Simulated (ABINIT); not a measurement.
# A GW chain in ABINIT: MgO (Fm-3m), part 2 of 3

How does a plane-wave GW calculation on MgO (Fm-3m) run from the first input to the gap?

ABINIT 10.8.3.22 (patched build); PBE and many-body steps on it, plane waves. Known limits of the many-body steps: not at the basis limit; coarse k mesh.

So far. Step 2 (Ground state): The gap is direct, at Γ.

**3. Bands along the symmetry lines**

Level of this step: DFT, PBE, plane waves, norm-conserving pseudopotentials (ABINIT).

Levels along a band path, at the cheap level, show where the edges lie and whether the meshes to come will hold them.

The input, run.abi:

```
acell 3*1.0 Angstrom
rprim 
  -0.000000000000 2.097001392700 2.097001392700
  2.097001392700 0.000000000000 2.097001392700
  2.097001392700 2.097001392700 0.000000000000
ntypat 2
znucl 12 8
natom 2
typat 1 2
xred 
  0.000000000000 0.000000000000 0.000000000000
  0.500000000000 0.500000000000 0.500000000000
pp_dirpath "pseudos"
pseudos "Mg.upf, O.upf"
ecut 38
iscf -2
irdden 1
kptopt 0
nkpt 50
kpt 
  0.00000000 0.00000000 0.00000000
  0.06250000 0.00000000 0.06250000
  0.12500000 0.00000000 0.12500000
  0.18750000 0.00000000 0.18750000
  0.25000000 0.00000000 0.25000000
  0.31250000 0.00000000 0.31250000
  0.37500000 0.00000000 0.37500000
  0.43750000 0.00000000 0.43750000
  0.50000000 0.00000000 0.50000000
  0.51562500 0.03125000 0.51562500
  0.53125000 0.06250000 0.53125000
  0.54687500 0.09375000 0.54687500
  0.56250000 0.12500000 0.56250000
  0.57812500 0.15625000 0.57812500
  0.59375000 0.18750000 0.59375000
  0.60937500 0.21875000 0.60937500
  0.62500000 0.25000000 0.62500000
  0.37500000 0.37500000 0.75000000
  0.32812500 0.32812500 0.65625000
  0.28125000 0.28125000 0.56250000
  0.23437500 0.23437500 0.46875000
  0.18750000 0.18750000 0.37500000
  0.14062500 0.14062500 0.28125000
  0.09375000 0.09375000 0.18750000
  0.04687500 0.04687500 0.09375000
  0.00000000 0.00000000 0.00000000
  0.06250000 0.06250000 0.06250000
  0.12500000 0.12500000 0.12500000
  0.18750000 0.18750000 0.18750000
  0.25000000 0.25000000 0.25000000
  0.31250000 0.31250000 0.31250000
  0.37500000 0.37500000 0.37500000
  0.43750000 0.43750000 0.43750000
  0.50000000 0.50000000 0.50000000
  0.50000000 0.46875000 0.53125000
  0.50000000 0.43750000 0.56250000
  0.50000000 0.40625000 0.59375000
  0.50000000 0.37500000 0.62500000
  0.50000000 0.34375000 0.65625000
  0.50000000 0.31250000 0.68750000
  0.50000000 0.28125000 0.71875000
  0.50000000 0.25000000 0.75000000
  0.50000000 0.21875000 0.71875000
  0.50000000 0.18750000 0.68750000
  0.50000000 0.15625000 0.65625000
  0.50000000 0.12500000 0.62500000
  0.50000000 0.09375000 0.59375000
  0.50000000 0.06250000 0.56250000
  0.50000000 0.03125000 0.53125000
  0.50000000 0.00000000 0.50000000
istwfk *1
nband 15
nbdbuf 2
tolwfr 1e-08
nstep 40
prtwf 0
prtvol 0
indata_prefix "in"
outdata_prefix "out"
tmpdata_prefix "tmp"
```

Launch:

```console
$ abinit run.abi > log
```

Numbers of over 12 decimals in the logs are rounded to 6 here.

The log of the run:

```text
.Version 10.8.3.22 of ABINIT. v10.8.2 released Aug 2026.

 Symmetries : space group Fm -3 m (#225); Bravais cF (face-center cubic)
[... echo of the input left out ...]
== DATASET  1 ==================================================================
-   mpi_nproc: 1, omp_nthreads: -1 (-1 if OMP is not activated)

--- !DatasetInfo
iteration_state: {dtset: 1, }
dimensions: {natom: 2, nkpt: 50, mband: 15, nsppol: 1, nspinor: 1, nspden: 1, mpw: 1411, }
cutoff_energies: {ecut:  38.0, pawecutdg:  -1.0, }
electrons: {nelect:   1.60000000E+01, charge:   0.00000000E+00, occopt:   1.00000000E+00, tsmear:   1.00000000E-02, }

 Real(R)+Recip(G) space primitive vectors, cartesian coordinates (Bohr,Bohr^-1):
 R(1)=  0.0000000  3.9627583  3.9627583  G(1)= -0.1261747  0.1261747  0.1261747
 R(2)=  3.9627583  0.0000000  3.9627583  G(2)=  0.1261747 -0.1261747  0.1261747
 R(3)=  3.9627583  3.9627583  0.0000000  G(3)=  0.1261747  0.1261747 -0.1261747
 Unit cell volume ucvol=  1.2445798E+02 bohr^3
 Angles (23,13,12)=  6.00000000E+01  6.00000000E+01  6.00000000E+01 degrees

 getcut: wavevector=  0.0000  0.0000  0.0000  ngfft=  32  32  32
         ecut(hartree)=     38.000   => boxcut(ratio)=   2.05769

--- Pseudopotential description ------------------------------------------------
- Mg Generated using ONCVPSP code by D. R. Hamann
- 12.00000  10.00000  171031                  znucl, zion, pspdat
12 -101130 1 -1 1510                          pspcod,pspxc,lmax,lloc,mmax
     nproj     2     2     0
  pspatm : epsatm=    9.22893308
         --- l  ekb(1:nproj) -->
             0    2.250005   -0.808630
             1   -6.469357   -2.503313
 pspatm: atomic psp has been read  and splines computed

- O Generated using ONCVPSP code by D. R. Hamann
-  8.00000   6.00000  171031                  znucl, zion, pspdat
12 -101130 2 -1 936                           pspcod,pspxc,lmax,lloc,mmax
     nproj     2     2     1
  pspatm : epsatm=    6.19545534
         --- l  ekb(1:nproj) -->
             0    6.056735    0.824024
[...]
2   -1.331955
 pspatm: atomic psp has been read  and splines computed

--------------------------------------------------------------------------------

================================================================================
 prteigrs : about to open file out_EIG
 Non-SCF case, kpt    1 (  0.00000  0.00000  0.00000), residuals and eigenvalues=
  3.62E-09  2.32E-09  3.41E-09  4.94E-09  9.15E-09  1.91E-09  5.29E-09  8.93E-09
  4.40E-09  1.83E-09  8.92E-09  2.29E-09  6.87E-09  3.16E-08  2.61E-07
 -2.4797E+00 -1.2578E+00 -1.2578E+00 -1.2578E+00 -4.5613E-01  1.7790E-01
  1.7790E-01  1.7790E-01  3.5778E-01  7.6721E-01  7.6721E-01  7.6721E-01
[...]
Non-SCF case, kpt    2 (  0.06250  0.00000  0.06250), residuals and eigenvalues=
  3.02E-09  8.62E-09  1.99E-09  6.39E-09  3.31E-09  3.28E-09  1.66E-09  3.81E-09
[...]
3.33E-09  1.27E-09  8.65E-10  3.46E-09  1.92E-09  1.81E-09  5.31E-09  4.86E-09
  4.55E-09  6.95E-10  6.38E-09  1.73E-09  4.85E-09  4.94E-08  4.13E-07
[...]
Non-SCF case, kpt   49 (  0.50000  0.03125  0.53125), residuals and eigenvalues=
[...]
Non-SCF case, kpt   50 (  0.50000  0.00000  0.50000), residuals and eigenvalues=
[...]
-2.4793E+00 -1.2606E+00 -1.2589E+00 -1.2589E+00 -3.9813E-01  2.7623E-02
  1.2827E-01  1.2827E-01  5.1764E-01  5.5107E-01  6.6414E-01  8.8312E-01
[...]
--- !ResultsGS
iteration_state: {dtset: 1, }
comment   : Summary of ground state results
lattice_vectors:
- [ -0.0000000,   3.9627583,   3.9627583, ]
- [  3.9627583,   0.0000000,   3.9627583, ]
- [  3.9627583,   3.9627583,   0.0000000, ]
lattice_lengths: [   5.60419,    5.60419,    5.60419, ]
lattice_angles: [ 60.000,  60.000,  60.000, ] # degrees, (23, 13, 12)
lattice_volume:   1.2445798E+02
convergence: {deltae:  0.000E+00, res2:  0.000E+00, residm:  9.981E-09, diffor:  0.000E+00, }
etotal    :  -7.60504444E+01
entropy   :   0.00000000E+00
fermie    :   1.77897150E-01
cartesian_stress_tensor: null
pressure_GPa: null
xred      :
- [  0.0000E+00,   0.0000E+00,   0.0000E+00, Mg]
- [  5.0000E-01,   5.0000E-01,   5.0000E-01,  O]
cartesian_forces: null
force_length_stats: {min: null, max: null, mean: null, }

 Integrated electronic density in atomic spheres:
 ------------------------------------------------
 Atom  Sphere_radius  Integrated_density
[...]
================================================================================

 ----iterations are completed or convergence reached----

 Mean square residual over all n,k,spin=   35.766E-10; max=  99.810E-10
 reduced coordinates (array xred) for    2 atoms
       0.000000000000      0.000000000000      0.000000000000
       0.500000000000      0.500000000000      0.500000000000

 cartesian coordinates (angstrom) at end:
    1      0.000000     0.000000     0.000000
    2      2.097001     2.097001     2.097001
 length scales=  1.889726125908  1.889726125908  1.889726125908 bohr
              =  1.000000000000  1.000000000000  1.000000000000 angstroms
 prteigrs : about to open file out_EIG
 Eigenvalues (hartree) for nkpt=  50  k points:
 kpt#   1, nband= 15, wtk=  1.00000, kpt=  0.0000  0.0000  0.0000 (reduced coord)
[...]
kpt#   2, nband= 15, wtk=  1.00000, kpt=  0.0625  0.0000  0.0625 (reduced coord)
[...]
kpt#   3, nband= 15, wtk=  1.00000, kpt=  0.1250  0.0000  0.1250 (reduced coord)
[...]
kpt#  49, nband= 15, wtk=  1.00000, kpt=  0.5000  0.0313  0.5313 (reduced coord)
  -2.47926   -1.26059   -1.25893   -1.25892   -0.39804    0.02832    0.12683    0.12764
   0.51993    0.55330    0.66333    0.87823    0.88457    1.12988    1.18625
 kpt#  50, nband= 15, wtk=  1.00000, kpt=  0.5000  0.0000  0.5000 (reduced coord)
  -2.47926   -1.26059   -1.25891   -1.25891   -0.39813    0.02762    0.12827    0.12827
   0.51764    0.55107    0.66414    0.88312    0.88312    1.12685    1.18428

== END DATASET(S) ==============================================================
================================================================================

 -outvars: echo values of variables after computation  --------
            nband          15
             nkpt          50
          spgroup         225
 [... the other variables as echoed above ...]

 Calculation completed.
```

Numbers from this step:

* gap: 4.895 eV
* k of the valence top: 0, 0, 0
* k of the conduction bottom: 0, 0, 0
* least direct gap: 4.895 eV

The gap is 4.895 eV, as in the run before at this level.

Electronic bands along the path, in eV, zero at the top of the highest filled band; v1 is the highest filled band, c1 the lowest empty one:

```csv
point,v4,v3,v2,v1,c1,c2,c3,c4
Γ,-17.25,0.00,0.00,0.00,4.89,16.04,16.04,16.04
halfway,-16.47,-2.63,-0.74,-0.74,8.23,11.31,15.69,17.68
X,-15.67,-4.09,-1.35,-1.35,9.24,10.15,13.23,19.19
halfway,-15.66,-3.94,-1.80,-1.30,9.63,10.67,13.07,18.82
U,-15.65,-3.50,-2.72,-1.15,10.22,11.95,12.66,18.34
jump to K,-15.65,-3.50,-2.72,-1.15,10.22,11.95,12.66,18.34
halfway,-16.39,-2.94,-1.18,-0.39,8.32,12.13,15.56,18.15
Γ,-17.25,0.00,0.00,0.00,4.89,16.04,16.04,16.04
halfway,-16.63,-2.66,-0.34,-0.34,7.24,12.72,16.87,16.87
L,-15.90,-4.64,-0.65,-0.65,8.02,12.76,16.49,16.49
halfway,-15.76,-4.02,-1.94,-0.99,9.80,12.34,13.67,17.10
W,-15.61,-2.96,-2.96,-1.78,11.77,11.77,12.35,15.74
halfway,-15.64,-3.79,-1.90,-1.57,10.13,11.04,12.89,17.56
X,-15.67,-4.09,-1.35,-1.35,9.24,10.15,13.23,19.19
```

The electronic bands as a text plot (rows in eV, shown from -8.0 to 10.9 only):

```
   10.5 |       ++ +++++  ++++                         +     ++++
    9.7 |         +++ ++++    ++                      +       ++
    8.9 |       ++   +                              ++          +
    8.1 |     ++                +              +++++
    7.4 |    +                   ++         +++
    6.6 |                          ++      +
    5.8 |  ++                            ++
    5.0 |++                          ++++
    4.2 |
    3.4 |
    2.6 |
    1.8 |
    1.1 |
    0.3 |**                        ********
   -0.5 | ******            **********  *  ***********
   -1.3 |  **   ************    *  **    **         ******   ****
   -2.1 |    *         **   **** **        *          **  ****
   -2.9 |     ****       ***    *           *           ****
   -3.7 |         *** **********             **       ***   ****
   -4.5 |            *                         *******          *
   -5.2 |
   -6.0 |
   -6.8 |
   -7.6 |
         Γ           X  U|K            Γ         L        W     X
```

**4. Empty states on the mesh, 4×4×4 mesh, 28 bands**

The sums over transitions need many empty states on a uniform mesh; this step solves for them.

The input, run.abi:

```
acell 3*1.0 Angstrom
rprim 
  -0.000000000000 2.097001392700 2.097001392700
  2.097001392700 0.000000000000 2.097001392700
  2.097001392700 2.097001392700 0.000000000000
ntypat 2
znucl 12 8
natom 2
typat 1 2
xred 
  0.000000000000 0.000000000000 0.000000000000
  0.500000000000 0.500000000000 0.500000000000
pp_dirpath "pseudos"
pseudos "Mg.upf, O.upf"
ecut 38
ngkpt 4 4 4
nshiftk 1
shiftk 0 0 0
kptopt 1
chksymbreak 0
iscf -2
irdden 1
istwfk *1
nband 28
nbdbuf 4
tolwfr 1e-09
nstep 60
prtvol 0
indata_prefix "in"
outdata_prefix "out"
tmpdata_prefix "tmp"
```

Launch:

```console
$ abinit run.abi > log
```

The log of the run:

```text
.Version 10.8.3.22 of ABINIT. v10.8.2 released Aug 2026.

 Symmetries : space group Fm -3 m (#225); Bravais cF (face-center cubic)
[... echo of the input left out ...]
== DATASET  1 ==================================================================
-   mpi_nproc: 1, omp_nthreads: -1 (-1 if OMP is not activated)

--- !DatasetInfo
iteration_state: {dtset: 1, }
dimensions: {natom: 2, nkpt: 8, mband: 28, nsppol: 1, nspinor: 1, nspden: 1, mpw: 1411, }
cutoff_energies: {ecut:  38.0, pawecutdg:  -1.0, }
electrons: {nelect:   1.60000000E+01, charge:   0.00000000E+00, occopt:   1.00000000E+00, tsmear:   1.00000000E-02, }

 Real(R)+Recip(G) space primitive vectors, cartesian coordinates (Bohr,Bohr^-1):
 R(1)=  0.0000000  3.9627583  3.9627583  G(1)= -0.1261747  0.1261747  0.1261747
 R(2)=  3.9627583  0.0000000  3.9627583  G(2)=  0.1261747 -0.1261747  0.1261747
 R(3)=  3.9627583  3.9627583  0.0000000  G(3)=  0.1261747  0.1261747 -0.1261747
 Unit cell volume ucvol=  1.2445798E+02 bohr^3
 Angles (23,13,12)=  6.00000000E+01  6.00000000E+01  6.00000000E+01 degrees

 getcut: wavevector=  0.0000  0.0000  0.0000  ngfft=  32  32  32
         ecut(hartree)=     38.000   => boxcut(ratio)=   2.05769

--- Pseudopotential description ------------------------------------------------
- Mg Generated using ONCVPSP code by D. R. Hamann
- 12.00000  10.00000  171031                  znucl, zion, pspdat
12 -101130 1 -1 1510                          pspcod,pspxc,lmax,lloc,mmax
     nproj     2     2     0
  pspatm : epsatm=    9.22893308
         --- l  ekb(1:nproj) -->
             0    2.250005   -0.808630
             1   -6.469357   -2.503313
 pspatm: atomic psp has been read  and splines computed

- O Generated using ONCVPSP code by D. R. Hamann
-  8.00000   6.00000  171031                  znucl, zion, pspdat
12 -101130 2 -1 936                           pspcod,pspxc,lmax,lloc,mmax
     nproj     2     2     1
  pspatm : epsatm=    6.19545534
         --- l  ekb(1:nproj) -->
             0    6.056735    0.824024
[...]
2   -1.331955
 pspatm: atomic psp has been read  and splines computed

--------------------------------------------------------------------------------

================================================================================
 prteigrs : about to open file out_EIG
 Non-SCF case, kpt    1 (  0.00000  0.00000  0.00000), residuals and eigenvalues=
  8.93E-10  1.16E-10  5.32E-10  6.18E-10  5.11E-11  2.58E-10  7.56E-10  3.78E-10
  4.04E-11  7.29E-11  9.99E-11  1.51E-10  3.41E-11  1.25E-10  6.09E-10  3.20E-10
  9.91E-10  7.69E-10  2.36E-10  6.85E-10  5.38E-10  3.19E-10  1.63E-10  4.01E-10
  9.27E-10  2.58E-05  2.75E-04  7.13E-08
 -2.4797E+00 -1.2578E+00 -1.2578E+00 -1.2578E+00 -4.5613E-01  1.7790E-01
  1.7790E-01  1.7790E-01  3.5778E-01  7.6721E-01  7.6721E-01  7.6721E-01
  9.0692E-01  9.8181E-01  9.8181E-01  1.0811E+00  1.0811E+00  1.0811E+00
  1.5991E+00  1.5991E+00  1.5991E+00  1.6272E+00  2.0559E+00  2.0559E+00
  2.0559E+00  2.2529E+00  2.2529E+00  2.2869E+00
 prteigrs : prtvol=0 or 1, do not print more k-points.

--- !ResultsGS
iteration_state: {dtset: 1, }
comment   : Summary of ground state results
lattice_vectors:
- [ -0.0000000,   3.9627583,   3.9627583, ]
- [  3.9627583,   0.0000000,   3.9627583, ]
- [  3.9627583,   3.9627583,   0.0000000, ]
lattice_lengths: [   5.60419,    5.60419,    5.60419, ]
lattice_angles: [ 60.000,  60.000,  60.000, ] # degrees, (23, 13, 12)
lattice_volume:   1.2445798E+02
convergence: {deltae:  0.000E+00, res2:  0.000E+00, residm:  9.958E-10, diffor:  0.000E+00, }
etotal    :  -7.60504444E+01
entropy   :   0.00000000E+00
fermie    :   1.77897150E-01
cartesian_stress_tensor: null
pressure_GPa: null
xred      :
- [  0.0000E+00,   0.0000E+00,   0.0000E+00, Mg]
- [  5.0000E-01,   5.0000E-01,   5.0000E-01,  O]
cartesian_forces: null
force_length_stats: {min: null, max: null, mean: null, }

 Integrated electronic density in atomic spheres:
 ------------------------------------------------
 Atom  Sphere_radius  Integrated_density
[...]
================================================================================

 ----iterations are completed or convergence reached----

 Mean square residual over all n,k,spin=   37.665E-11; max=  99.577E-11
 reduced coordinates (array xred) for    2 atoms
       0.000000000000      0.000000000000      0.000000000000
       0.500000000000      0.500000000000      0.500000000000

 cartesian coordinates (angstrom) at end:
    1      0.000000     0.000000     0.000000
    2      2.097001     2.097001     2.097001
 length scales=  1.889726125908  1.889726125908  1.889726125908 bohr
              =  1.000000000000  1.000000000000  1.000000000000 angstroms
 prteigrs : about to open file out_EIG
 Eigenvalues (hartree) for nkpt=   8  k points:
 kpt#   1, nband= 28, wtk=  0.01563, kpt=  0.0000  0.0000  0.0000 (reduced coord)
  -2.47971   -1.25783   -1.25783   -1.25783   -0.45613    0.17790    0.17790    0.17790
   0.35778    0.76721    0.76721    0.76721    0.90692    0.98181    0.98181    1.08114
   1.08114    1.08114    1.59906    1.59906    1.59906    1.62719    2.05588    2.05588
   2.05588    2.25290    2.25292    2.28687
 prteigrs : prtvol=0 or 1, do not print more k-points.

== END DATASET(S) ==============================================================
================================================================================

 -outvars: echo values of variables after computation  --------
            nband          28
             nkpt           8
          spgroup         225
 [... the other variables as echoed above ...]

 Calculation completed.
```

This step gave:

```
gap                                                           : 4.895 eV
k of the valence top                                          : 0, 0, 0
k of the conduction bottom                                    : 0, 0, 0
least direct gap                                              : 4.895 eV
k points computed                                             : 8
lowest point of the top converged band, above the valence top : 43.27 eV
```

On this mesh the gap is 4.895 eV.

**5. Screening, 4×4×4 mesh, 24 bands, screening to 119.7 eV**

The RPA dielectric matrix is built and inverted for each q.

This step: RPA screening on PBE, plane waves, norm-conserving pseudopotentials.

Edit run.abi of step 4 so:

```diff
@@ -20,10 +20,11 @@
 chksymbreak 0
-iscf -2
-irdden 1
 istwfk *1
-nband 28
-nbdbuf 4
-tolwfr 1e-09
-nstep 60
-prtvol 0
+occopt 1
+irdwfk 1
+optdriver 3
+nband 24
+ecuteps 4.4
+inclvkb 2
+awtr 1
+symchi 1
 indata_prefix "in"
```

Launch:

```console
$ abinit run.abi > log
```

The log of the run:

```text
.Version 10.8.3.22 of ABINIT. v10.8.2 released Aug 2026.

 Symmetries : space group Fm -3 m (#225); Bravais cF (face-center cubic)
[... echo of the input left out ...]
== DATASET  1 ==================================================================
-   mpi_nproc: 1, omp_nthreads: -1 (-1 if OMP is not activated)

--- !DatasetInfo
iteration_state: {dtset: 1, }
dimensions: {natom: 2, nkpt: 8, mband: 24, nsppol: 1, nspinor: 1, nspden: 1, mpw: 1411, }
cutoff_energies: {ecut:  38.0, pawecutdg:  -1.0, }
electrons: {nelect:   1.60000000E+01, charge:   0.00000000E+00, occopt:   1.00000000E+00, tsmear:   1.00000000E-02, }

 SCREENING: Calculation of the susceptibility and dielectric matrices

 Based on a program developped by R.W. Godby, V. Olevano, G. Onida, and L. Reining.
 Incorporated in ABINIT by V. Olevano, G.-M. Rignanese, and M. Torrent.
.Using double precision arithmetic ; gwpc =  8

[... cell and pseudopotentials left out ...]
--------------------------------------------------------------------------------

 ==== K-mesh for the wavefunctions ====
 Number of points in the irreducible wedge :     8
[... list of points left out ...]
 Together with 48 symmetry operations and time-reversal symmetry
 yields    64 points in the full Brillouin Zone.

 ==== Q-mesh for the screening function ====
 Number of points in the irreducible wedge :     8
[... list of points left out ...]
 Together with 48 symmetry operations and time-reversal symmetry
 yields    64 points in the full Brillouin Zone.

 setmesh: FFT mesh size selected  =    24x   24x   24
          total number of points  =        13824

 vcoul_init : cutoff-mode = AUXILIARY_FUNCTION
 q-points for optical limit:   1
     1)      0.000010    0.000020    0.000030

- screening: taking advantage of time-reversal symmetry
- Maximum band index for partially occupied states nbvw = 8
- Remaining bands to be divided among processors   nbcw = 16
- Number of bands treated by each node ~16

 Number of electrons calculated from density =   16.0000; Expected =   16.0000
 average of density, n =  0.128557
 r_s =    1.2291
 omega_plasma =   34.5863 [eV]

 calculating chi0 at frequencies [eV] :
  1    0.000000E+00    0.000000E+00
  2    0.000000E+00    3.458631E+01

--------------------------------------------------------------------------------
  q-point number  1        q = ( 0.000000, 0.000000, 0.000000) [r.l.u.]
--------------------------------------------------------------------------------
[... chi0 elements left out ...]
 For q-point:  0.000010 0.000020 0.000030
  dielectric constant =   3.1750
  dielectric constant without local fields =   3.3722

  Average fulfillment of the sum rule on Im[epsilon] for q-point    1 :     23.76  [%]
[... wings left out ...]
  q-point number  2        q = ( 0.250000, 0.000000, 0.000000) [r.l.u.]
--------------------------------------------------------------------------------
[... chi0 elements left out ...]
  Average fulfillment of the sum rule on Im[epsilon] for q-point    2 :     43.59  [%]

 [... 6 further q-points ...]
```

This step gave:

| Quantity | Value |
| --- | --- |
| ε∞ with local fields, on this mesh, along the program's q direction | 3.175 |
| the same without local fields | 3.372 |
| plasma frequency | 34.59 eV |
| plane waves in the screening matrix | 59 |

Local fields lower ε∞ by 6 %. On a Γ-centred mesh this coarse the value itself is usually too large, while a short band sum pulls it down.

(Part 2 of 3 ends here.)

[Paths, hosts, dates, memory and timing lines, banners, echoed tables and standing remarks are left out of the program output.]

[Logs are printed without paths, hosts, clocks, repeated set-up lines and the standing remarks that a program may print on its own settings, such as how far it seeks lower states.]

[Runs of the session that timed out or met a known fault of the program may be left out.]

[Hosts, paths, dates, database ids (printed as entryN), source tags and the programs' standing remarks are cut or masked in the printed files.]

[G0W0 gaps are taken among the corrected bands and points alone; a level outside them can change the order at an edge.]

[Where the unnamed code stands beside ABINIT at settings called matched, ABINIT's density can come from a denser mesh and the files from another edition; pairs whose starting gaps differed by over 0.03 eV were left out, so agreement reads better than it is.]
